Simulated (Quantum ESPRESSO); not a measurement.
# CrCl3: cost and accuracy of the plane-wave cutoff

Aim: see how far moments and order energies of CrCl3 move with the plane-wave cutoff, and what each rung costs.

Main program and level: Quantum ESPRESSO 7.5; LDA with U = 3.5 eV on Cr d (ortho-atomic projectors); plane waves with GBRV 1.5 LDA potentials, no spin-orbit coupling (settings of the first rung).

## 1. The structure

The structure is trigonal, space group R-3 (No. 148). The conventional cell has a = 5.996 Å, b = 5.996 Å, c = 17.885 Å, α = 90.00°, β = 90.00°, γ = 120.00°. Cr has 6 Cl at 2.35 Å nearest. Cl has 2 Cr at 2.35 Å nearest. Farther neighbours and most contacts between anions are not listed.

The cell comes from Materials Project 2023-11-01, a database of computed structures, and need not be the stable phase.

## 2. Rung 1, start ferro ++

pw.in

```
&CONTROL
  calculation = 'scf'
  prefix = 'pwscf'
  outdir = './tmp'
  pseudo_dir = './pseudo'
  disk_io = 'nowf'
  tprnfor = .true.
  tstress = .true.
/
&SYSTEM
  ibrav = 0
  celldm(1) = 8
  nat = 8
  ntyp = 2
  ecutwfc = 18
  ecutrho = 126
  nbnd = 50
  occupations = 'smearing'
  smearing = 'fd'
  degauss = 0.00734986
  nspin = 2
  starting_magnetization(1) = 0.2143
  starting_magnetization(2) = 0
/
&ELECTRONS
  conv_thr = 1.6d-08
  electron_maxstep = 150
  mixing_beta = 0.3
/
ATOMIC_SPECIES
Cr     51.9961 cr_lda_v1.5.uspp.F.UPF
Cl     35.4500 cl_lda_v1.4.uspp.F.UPF
CELL_PARAMETERS alat
   0.7081878643461    0.4088724541223    1.4082561263661
  -0.7081878643461    0.4088724541223    1.4082561263661
   0.0000000000000   -0.8177449082446    1.4082561263661
ATOMIC_POSITIONS crystal
Cr      0.3334694100    0.3334694100    0.3334694100
Cr      0.6665305900    0.6665305900    0.6665305900
Cl      0.7189922000    0.0743753200    0.4306540800
Cl      0.9256246800    0.5693459200    0.2810078000
Cl      0.0743753200    0.4306540800    0.7189922000
Cl      0.5693459200    0.2810078000    0.9256246800
Cl      0.2810078000    0.9256246800    0.5693459200
Cl      0.4306540800    0.7189922000    0.0743753200
K_POINTS automatic
4 4 4 0 0 0
HUBBARD {ortho-atomic}
U Cr-3d 3.5000
```

Command:

```console
OMP_NUM_THREADS=1 mpirun -n 4 pw.x -nk 4 -in pw.in > pw.out
```

What it wrote:

```text
Program PWSCF v.7.5 starts

     Message from routine setup:
     using ibrav=0 with symmetry is DISCOURAGED, use correct ibrav instead

     K-points division:     npool     =       4
     Subspace diagonalization in iterative solution of the eigenvalue problem:

     bravais-lattice index     =            0
     lattice parameter (alat)  =       8.0000  a.u.
     unit-cell volume          =    1252.6773 (a.u.)^3
     number of atoms/cell      =            8
     number of atomic types    =            2
     number of electrons       =        70.00
     number of Kohn-Sham states=           50
     kinetic-energy cutoff     =      18.0000  Ry
     charge density cutoff     =     126.0000  Ry
     scf convergence threshold =      1.6E-08
     mixing beta               =       0.3000
     number of iterations used =            8  plain     mixing
     Exchange-correlation=  SLA  PZ   NOGX NOGC
                           (   1   1   0   0   0   0   0)
     Hubbard projectors: ortho-atomic
     Hubbard parameters of DFT+U (Dudarev formulation) in eV:
     U(Cr-3d) =  3.5000

     Internal variables: lda_plus_u =T, lda_plus_u_kind = 0

     Internal variables: orbital_resolved =F, hub_pot_fix =F, apply_U = F

     celldm(1)=   8.000000  celldm(2)=   0.000000  celldm(3)=   0.000000
     celldm(4)=   0.000000  celldm(5)=   0.000000  celldm(6)=   0.000000

     crystal axes: (cart. coord. in units of alat)
               a(1) = (   0.708188   0.408872   1.408256 )
               a(2) = (  -0.708188   0.408872   1.408256 )
               a(3) = (   0.000000  -0.817745   1.408256 )

     reciprocal axes: (cart. coord. in units 2 pi/alat)
               b(1) = (  0.706027  0.407625  0.236699 )
               b(2) = ( -0.706027  0.407625  0.236699 )
               b(3) = (  0.000000 -0.815250  0.236699 )

     PseudoPot. # 1 for Cr read from file:
     cr_lda_v1.5.uspp.F.UPF
     Pseudo is Ultrasoft + core correction, Zval = 14.0

     PseudoPot. # 2 for Cl read from file:
     cl_lda_v1.4.uspp.F.UPF
     Pseudo is Ultrasoft + core correction, Zval =  7.0

     atomic species   valence    mass     pseudopotential
     Cr               14.00    51.99610     Cr( 1.00)
     Cl                7.00    35.45000     Cl( 1.00)

     Starting magnetic structure
     atomic species   magnetization
     Cr              0.214
     Cl              0.000

      6 Sym. Ops., with inversion, found

   Cartesian axes

     site n.     atom                  positions (alat units)
         1        Cr     tau(   1) = (   0.0000000   0.0000000   1.4088310  )
         2        Cr     tau(   2) = (   0.0000000   0.0000000   2.8159374  )
         3        Cl     tau(   3) = (   0.4565099  -0.0277791   1.7237359  )
         4        Cl     tau(   4) = (   0.2523123   0.3814596   2.5010325  )
         5        Cl     tau(   5) = (  -0.2523123  -0.3814596   1.7237359  )
         6        Cl     tau(   6) = (   0.2041976  -0.4092387   2.5010325  )
         7        Cl     tau(   7) = (  -0.4565099   0.0277791   2.5010325  )
         8        Cl     tau(   8) = (  -0.2041976   0.4092387   1.7237359  )

     number of k points=    14  Fermi-Dirac smearing, width (Ry)=  0.0073
                       cart. coord. in units 2pi/alat
        k(    1) = (   0.0000000   0.0000000   0.0000000), wk =   0.0156250
        k(    2) = (   0.0000000  -0.2038125   0.0591748), wk =   0.0937500
        k(    3) = (   0.0000000   0.4076251  -0.1183497), wk =   0.0468750
        k(    4) = (  -0.1765068  -0.1019063   0.1183497), wk =   0.0937500
        k(    5) = (  -0.1765068   0.5095313  -0.0591748), wk =   0.0937500
        [... 9 further k-points ...]

     Dense  grid:    29903 G-vectors     FFT dimensions: (  48,  48,  48)

     Smooth grid:    12949 G-vectors     FFT dimensions: (  36,  36,  36)

     Check: negative core charge=   -0.000066
     Generating pointlists ...
     new r_m :   0.2291 (alat units)  1.8324 (a.u.) for type    1
     new r_m :   0.2291 (alat units)  1.8324 (a.u.) for type    2

     Initial potential from superposition of free atoms

     starting charge      67.9999, renormalised to      70.0000

     negative rho (up, down):  4.595E-02 4.523E-02

     STARTING HUBBARD OCCUPATIONS:

     =================== HUBBARD OCCUPATIONS ===================
     ------------------------ ATOM    1 ------------------------
     Tr[ns(  1)] (up, down, total) =   3.40000  0.00000  3.40000
     Atomic magnetic moment for atom   1 =   3.40000
     [... lines left out ...]
     ------------------------ ATOM    2 ------------------------
     Tr[ns(  2)] (up, down, total) =   3.40000  0.00000  3.40000
     Atomic magnetic moment for atom   2 =   3.40000
     [... lines left out ...]
     Number of occupied Hubbard levels =    6.8000

     Atomic wfc used for Hubbard projectors are orthogonalized

     Starting wfcs are   44 randomized atomic wfcs +    6 random wfcs

     Self-consistent Calculation

     iteration #  1     ecut=    18.00 Ry     beta= 0.30
     Davidson diagonalization with overlap
     ethr =  1.00E-02,  avg # of iterations =  5.8

     =================== HUBBARD OCCUPATIONS ===================
     ------------------------ ATOM    1 ------------------------
     Tr[ns(  1)] (up, down, total) =   3.57640  0.40512  3.98152
     Atomic magnetic moment for atom   1 =   3.17129
     [... lines left out ...]
     ------------------------ ATOM    2 ------------------------
     Tr[ns(  2)] (up, down, total) =   3.57640  0.40512  3.98152
     Atomic magnetic moment for atom   2 =   3.17129
     [... lines left out ...]
     Number of occupied Hubbard levels =    7.9630

     negative rho (up, down):  4.498E-02 4.726E-02

     total energy              =    -549.54004037 Ry
     estimated scf accuracy    <       1.08240189 Ry

     total magnetization       =     6.00 Bohr mag/cell
     absolute magnetization    =     6.84 Bohr mag/cell

     iteration #  2     ecut=    18.00 Ry     beta= 0.30
     Davidson diagonalization with overlap
     ethr =  1.55E-03,  avg # of iterations =  2.0

     negative rho (up, down):  4.409E-02 4.871E-02

     total energy              =    -549.64646993 Ry
     estimated scf accuracy    <       0.22100829 Ry

     total magnetization       =     6.00 Bohr mag/cell
     absolute magnetization    =     6.97 Bohr mag/cell

     [... further iterations left out ...]

     iteration # 12     ecut=    18.00 Ry     beta= 0.30
     Davidson diagonalization with overlap
     ethr =  2.26E-10,  avg # of iterations =  2.0

     negative rho (up, down):  4.526E-02 5.401E-02

     total energy              =    -549.67477803 Ry
     estimated scf accuracy    <       0.00000008 Ry

     total magnetization       =     6.00 Bohr mag/cell
     absolute magnetization    =     7.11 Bohr mag/cell

     iteration # 13     ecut=    18.00 Ry     beta= 0.30
     Davidson diagonalization with overlap
     ethr =  1.15E-10,  avg # of iterations =  2.0

     negative rho (up, down):  4.528E-02 5.401E-02

     Magnetic moment per site  (integrated on atomic sphere of radius R)
     atom   1 (R=0.229)  charge= 11.7828  magn=  2.8774
     atom   2 (R=0.229)  charge= 11.7828  magn=  2.8774
     atom   3 (R=0.229)  charge=  5.0918  magn= -0.0614
     atom   4 (R=0.229)  charge=  5.0918  magn= -0.0614
     atom   5 (R=0.229)  charge=  5.0918  magn= -0.0614
     atom   6 (R=0.229)  charge=  5.0918  magn= -0.0614
     atom   7 (R=0.229)  charge=  5.0918  magn= -0.0614
     atom   8 (R=0.229)  charge=  5.0918  magn= -0.0614

     End of self-consistent calculation

     =================== HUBBARD OCCUPATIONS ===================
     ------------------------ ATOM    1 ------------------------
     Tr[ns(  1)] (up, down, total) =   3.78074  0.55868  4.33942
     Atomic magnetic moment for atom   1 =   3.22205
     [... lines left out ...]
     ------------------------ ATOM    2 ------------------------
     Tr[ns(  2)] (up, down, total) =   3.78074  0.55868  4.33942
     Atomic magnetic moment for atom   2 =   3.22205
     [... lines left out ...]
     Number of occupied Hubbard levels =    8.6788

     [... lines left out ...]
     the Fermi energy is     3.7993 ev

!    total energy              =    -549.67478061 Ry
     estimated scf accuracy    <          9.6E-09 Ry
     smearing contrib. (-TS)   =      -0.00000288 Ry
     internal energy E=F+TS    =    -549.67477773 Ry

     The total energy is F=E-TS. E is the sum of the following terms:
     one-electron contribution =    -377.51528675 Ry
     hartree contribution      =     207.31932877 Ry
     xc contribution           =    -100.17188687 Ry
     ewald contribution        =    -279.55707599 Ry
     Hubbard energy            =       0.25014312 Ry

     total magnetization       =     6.00 Bohr mag/cell
     absolute magnetization    =     7.11 Bohr mag/cell

     convergence has been achieved in  13 iterations

     negative rho (up, down):  4.528E-02 5.401E-02

     Forces acting on atoms (cartesian axes, Ry/au):

     atom    1 type  1   force =     0.00000000   -0.00000000   -0.00060201
     atom    2 type  1   force =    -0.00000000   -0.00000000    0.00060201
     atom    3 type  2   force =    -0.00063760   -0.00113445   -0.00289836
     atom    4 type  2   force =     0.00066366   -0.00111941    0.00289836
     atom    5 type  2   force =    -0.00066366    0.00111941   -0.00289836
     atom    6 type  2   force =    -0.00130126   -0.00001504    0.00289836
     atom    7 type  2   force =     0.00063760    0.00113445    0.00289836
     atom    8 type  2   force =     0.00130126    0.00001504   -0.00289836

     Total force =     0.007829     Total SCF correction =     0.000226

     Computing stress (Cartesian axis) and pressure

     negative rho (up, down):  4.528E-02 5.401E-02
          total   stress  (Ry/bohr**3)                   (kbar)     P=     -729.67
  -0.00497003  -0.00000000   0.00000000         -731.12       -0.00        0.00
   0.00000000  -0.00497003  -0.00000000            0.00     -731.12       -0.00
  -0.00000000   0.00000000  -0.00494051           -0.00        0.00     -726.77

=------------------------------------------------------------------------------=
   JOB DONE.
=------------------------------------------------------------------------------=
```

Wall time 27 s (4 MPI ranks of Arm Neoverse V1, shared host); peak memory 0.42 GiB; 1.8 min of CPU time.

Spin moment in the atom's sphere by atom:

| atom | spin moment in the atom's sphere (μB) |
| --- | --- |
| Cr1 | 2.88 |
| Cr2 | 2.88 |
| Cl3 | -0.06 |
| Cl4 | -0.06 |
| Cl5 | -0.06 |
| Cl6 | -0.06 |
| Cl7 | -0.06 |
| Cl8 | -0.06 |

Numbers from this step:

* magnetization: 6 μB
* final state: ferromagnetic

## 3. Rung 1, start antiferro +-

pw.in, as its differences from that of step 2:

```diff
@@ -13,6 +13,6 @@
   nat = 8
-  ntyp = 2
+  ntyp = 3
   ecutwfc = 18
   ecutrho = 126
-  nbnd = 50
+  nbnd = 47
   occupations = 'smearing'
@@ -22,3 +22,4 @@
   starting_magnetization(1) = 0.2143
-  starting_magnetization(2) = 0
+  starting_magnetization(2) = -0.2143
+  starting_magnetization(3) = 0
 /
@@ -30,3 +31,4 @@
 ATOMIC_SPECIES
-Cr     51.9961 cr_lda_v1.5.uspp.F.UPF
+Cr1    51.9961 cr_lda_v1.5.uspp.F.UPF
+Cr2    51.9961 cr_lda_v1.5.uspp.F.UPF
 Cl     35.4500 cl_lda_v1.4.uspp.F.UPF
@@ -37,4 +39,4 @@
 ATOMIC_POSITIONS crystal
-Cr      0.3334694100    0.3334694100    0.3334694100
-Cr      0.6665305900    0.6665305900    0.6665305900
+Cr1     0.3334694100    0.3334694100    0.3334694100
+Cr2     0.6665305900    0.6665305900    0.6665305900
 Cl      0.7189922000    0.0743753200    0.4306540800
@@ -48,2 +50,3 @@
 HUBBARD {ortho-atomic}
-U Cr-3d 3.5000
+U Cr1-3d 3.5000
+U Cr2-3d 3.5000
```

What it wrote:

```text
     [... lines left out ...]
Program PWSCF v.7.5 starts
     [... lines left out ...]
     number of atoms/cell      =            8
     [... lines left out ...]
     number of electrons       =        70.00
     number of Kohn-Sham states=           47
     kinetic-energy cutoff     =      18.0000  Ry
     charge density cutoff     =     126.0000  Ry
     scf convergence threshold =      1.6E-08
     [... lines left out ...]
      3 Sym. Ops. (no inversion) found
     [... lines left out ...]
     number of k points=    14  Fermi-Dirac smearing, width (Ry)=  0.0073
     [... lines left out ...]
     iteration # 14     ecut=    18.00 Ry     beta= 0.30
     [... lines left out ...]
     Magnetic moment per site  (integrated on atomic sphere of radius R)
     atom   1 (R=0.229)  charge= 11.7805  magn=  2.8476
     atom   2 (R=0.229)  charge= 11.7805  magn= -2.8476
     atom   3 (R=0.229)  charge=  5.0921  magn=  0.0002
     atom   4 (R=0.229)  charge=  5.0921  magn= -0.0002
     atom   5 (R=0.229)  charge=  5.0921  magn=  0.0002
     atom   6 (R=0.229)  charge=  5.0921  magn= -0.0002
     atom   7 (R=0.229)  charge=  5.0921  magn= -0.0002
     atom   8 (R=0.229)  charge=  5.0921  magn=  0.0002
     [... lines left out ...]
     Tr[ns(  1)] (up, down, total) =   3.76681  0.57119  4.33800
     [... lines left out ...]
     Tr[ns(  2)] (up, down, total) =   0.57119  3.76681  4.33801
     [... lines left out ...]
     the Fermi energy is     3.7799 ev
!    total energy              =    -549.67280154 Ry
     estimated scf accuracy    <          2.2E-09 Ry
     smearing contrib. (-TS)   =      -0.00000204 Ry
     [... lines left out ...]
     total magnetization       =    -0.00 Bohr mag/cell
     absolute magnetization    =     6.97 Bohr mag/cell
     convergence has been achieved in  14 iterations
     [... lines left out ...]
     Total force =     0.005357     Total SCF correction =     0.000113
     [... lines left out ...]
          total   stress  (Ry/bohr**3)                   (kbar)     P=     -729.34
     [... lines left out ...]
```

Elapsed: 28 s, on 4 MPI ranks; peak memory 0.42 GiB; 1.9 min of CPU time.

Spin moment in the atom's sphere by atom:

| atom | spin moment in the atom's sphere (μB) |
| --- | --- |
| Cr1 | 2.85 |
| Cr2 | -2.85 |
| Cl3 | 0.00 |
| Cl4 | 0.00 |
| Cl5 | 0.00 |
| Cl6 | 0.00 |
| Cl7 | 0.00 |
| Cl8 | 0.00 |

This step gave:

* magnetization: 0 μB
* final state: antiferromagnetic

## 4. Rung 2, start ferro ++

pw.in, as its differences from that of step 3:

```diff
@@ -13,6 +13,6 @@
   nat = 8
-  ntyp = 3
-  ecutwfc = 18
-  ecutrho = 126
-  nbnd = 47
+  ntyp = 2
+  ecutwfc = 24
+  ecutrho = 168
+  nbnd = 50
   occupations = 'smearing'
@@ -22,4 +22,3 @@
   starting_magnetization(1) = 0.2143
-  starting_magnetization(2) = -0.2143
-  starting_magnetization(3) = 0
+  starting_magnetization(2) = 0
 /
@@ -31,4 +30,3 @@
 ATOMIC_SPECIES
-Cr1    51.9961 cr_lda_v1.5.uspp.F.UPF
-Cr2    51.9961 cr_lda_v1.5.uspp.F.UPF
+Cr     51.9961 cr_lda_v1.5.uspp.F.UPF
 Cl     35.4500 cl_lda_v1.4.uspp.F.UPF
@@ -39,4 +37,4 @@
 ATOMIC_POSITIONS crystal
-Cr1     0.3334694100    0.3334694100    0.3334694100
-Cr2     0.6665305900    0.6665305900    0.6665305900
+Cr      0.3334694100    0.3334694100    0.3334694100
+Cr      0.6665305900    0.6665305900    0.6665305900
 Cl      0.7189922000    0.0743753200    0.4306540800
@@ -50,3 +48,2 @@
 HUBBARD {ortho-atomic}
-U Cr1-3d 3.5000
-U Cr2-3d 3.5000
+U Cr-3d 3.5000
```

What it wrote:

```text
     [... lines left out ...]
Program PWSCF v.7.5 starts
     [... lines left out ...]
     number of atoms/cell      =            8
     [... lines left out ...]
     number of electrons       =        70.00
     number of Kohn-Sham states=           50
     kinetic-energy cutoff     =      24.0000  Ry
     charge density cutoff     =     168.0000  Ry
     scf convergence threshold =      1.6E-08
     [... lines left out ...]
      6 Sym. Ops., with inversion, found
     [... lines left out ...]
     number of k points=    14  Fermi-Dirac smearing, width (Ry)=  0.0073
     [... lines left out ...]
     iteration # 12     ecut=    24.00 Ry     beta= 0.30
     [... lines left out ...]
     Magnetic moment per site  (integrated on atomic sphere of radius R)
     atom   1 (R=0.229)  charge= 11.7178  magn=  2.8341
     atom   2 (R=0.229)  charge= 11.7178  magn=  2.8341
     atom   3 (R=0.229)  charge=  5.0872  magn= -0.0568
     atom   4 (R=0.229)  charge=  5.0872  magn= -0.0568
     atom   5 (R=0.229)  charge=  5.0872  magn= -0.0568
     atom   6 (R=0.229)  charge=  5.0872  magn= -0.0568
     atom   7 (R=0.229)  charge=  5.0872  magn= -0.0568
     atom   8 (R=0.229)  charge=  5.0872  magn= -0.0568
     [... lines left out ...]
     Tr[ns(  1)] (up, down, total) =   3.75110  0.54983  4.30093
     [... lines left out ...]
     Tr[ns(  2)] (up, down, total) =   3.75110  0.54983  4.30093
     [... lines left out ...]
     the Fermi energy is     3.8840 ev
!    total energy              =    -550.90093029 Ry
     estimated scf accuracy    <       0.00000001 Ry
     smearing contrib. (-TS)   =      -0.00000195 Ry
     [... lines left out ...]
     total magnetization       =     6.00 Bohr mag/cell
     absolute magnetization    =     7.01 Bohr mag/cell
     convergence has been achieved in  12 iterations
     [... lines left out ...]
     Total force =     0.018162     Total SCF correction =     0.000046
     [... lines left out ...]
          total   stress  (Ry/bohr**3)                   (kbar)     P=     -124.93
     [... lines left out ...]
```

Wall time 47 s (4 MPI ranks); peak memory 0.54 GiB; 3.1 min of CPU time.

Numbers from this step:

* magnetization: 6 μB
* final state: ferromagnetic
* largest moment: 2.834 μB

[end of part 1 of 3]

[Logs and program files are shortened in this print: banners, set-up blocks, solver, clock and traceback lines can be left out without a mark of their own.]

[Logs are printed without paths, hosts, clocks, repeated set-up lines and the standing remarks that a program may print on its own settings, such as how far it seeks lower states.]

[Hosts, paths, dates, database ids (printed as entryN), source tags and the programs' standing remarks are cut or masked in the printed files.]

[Where a cell is said to come from a database of computed structures, the database is the Materials Project.]
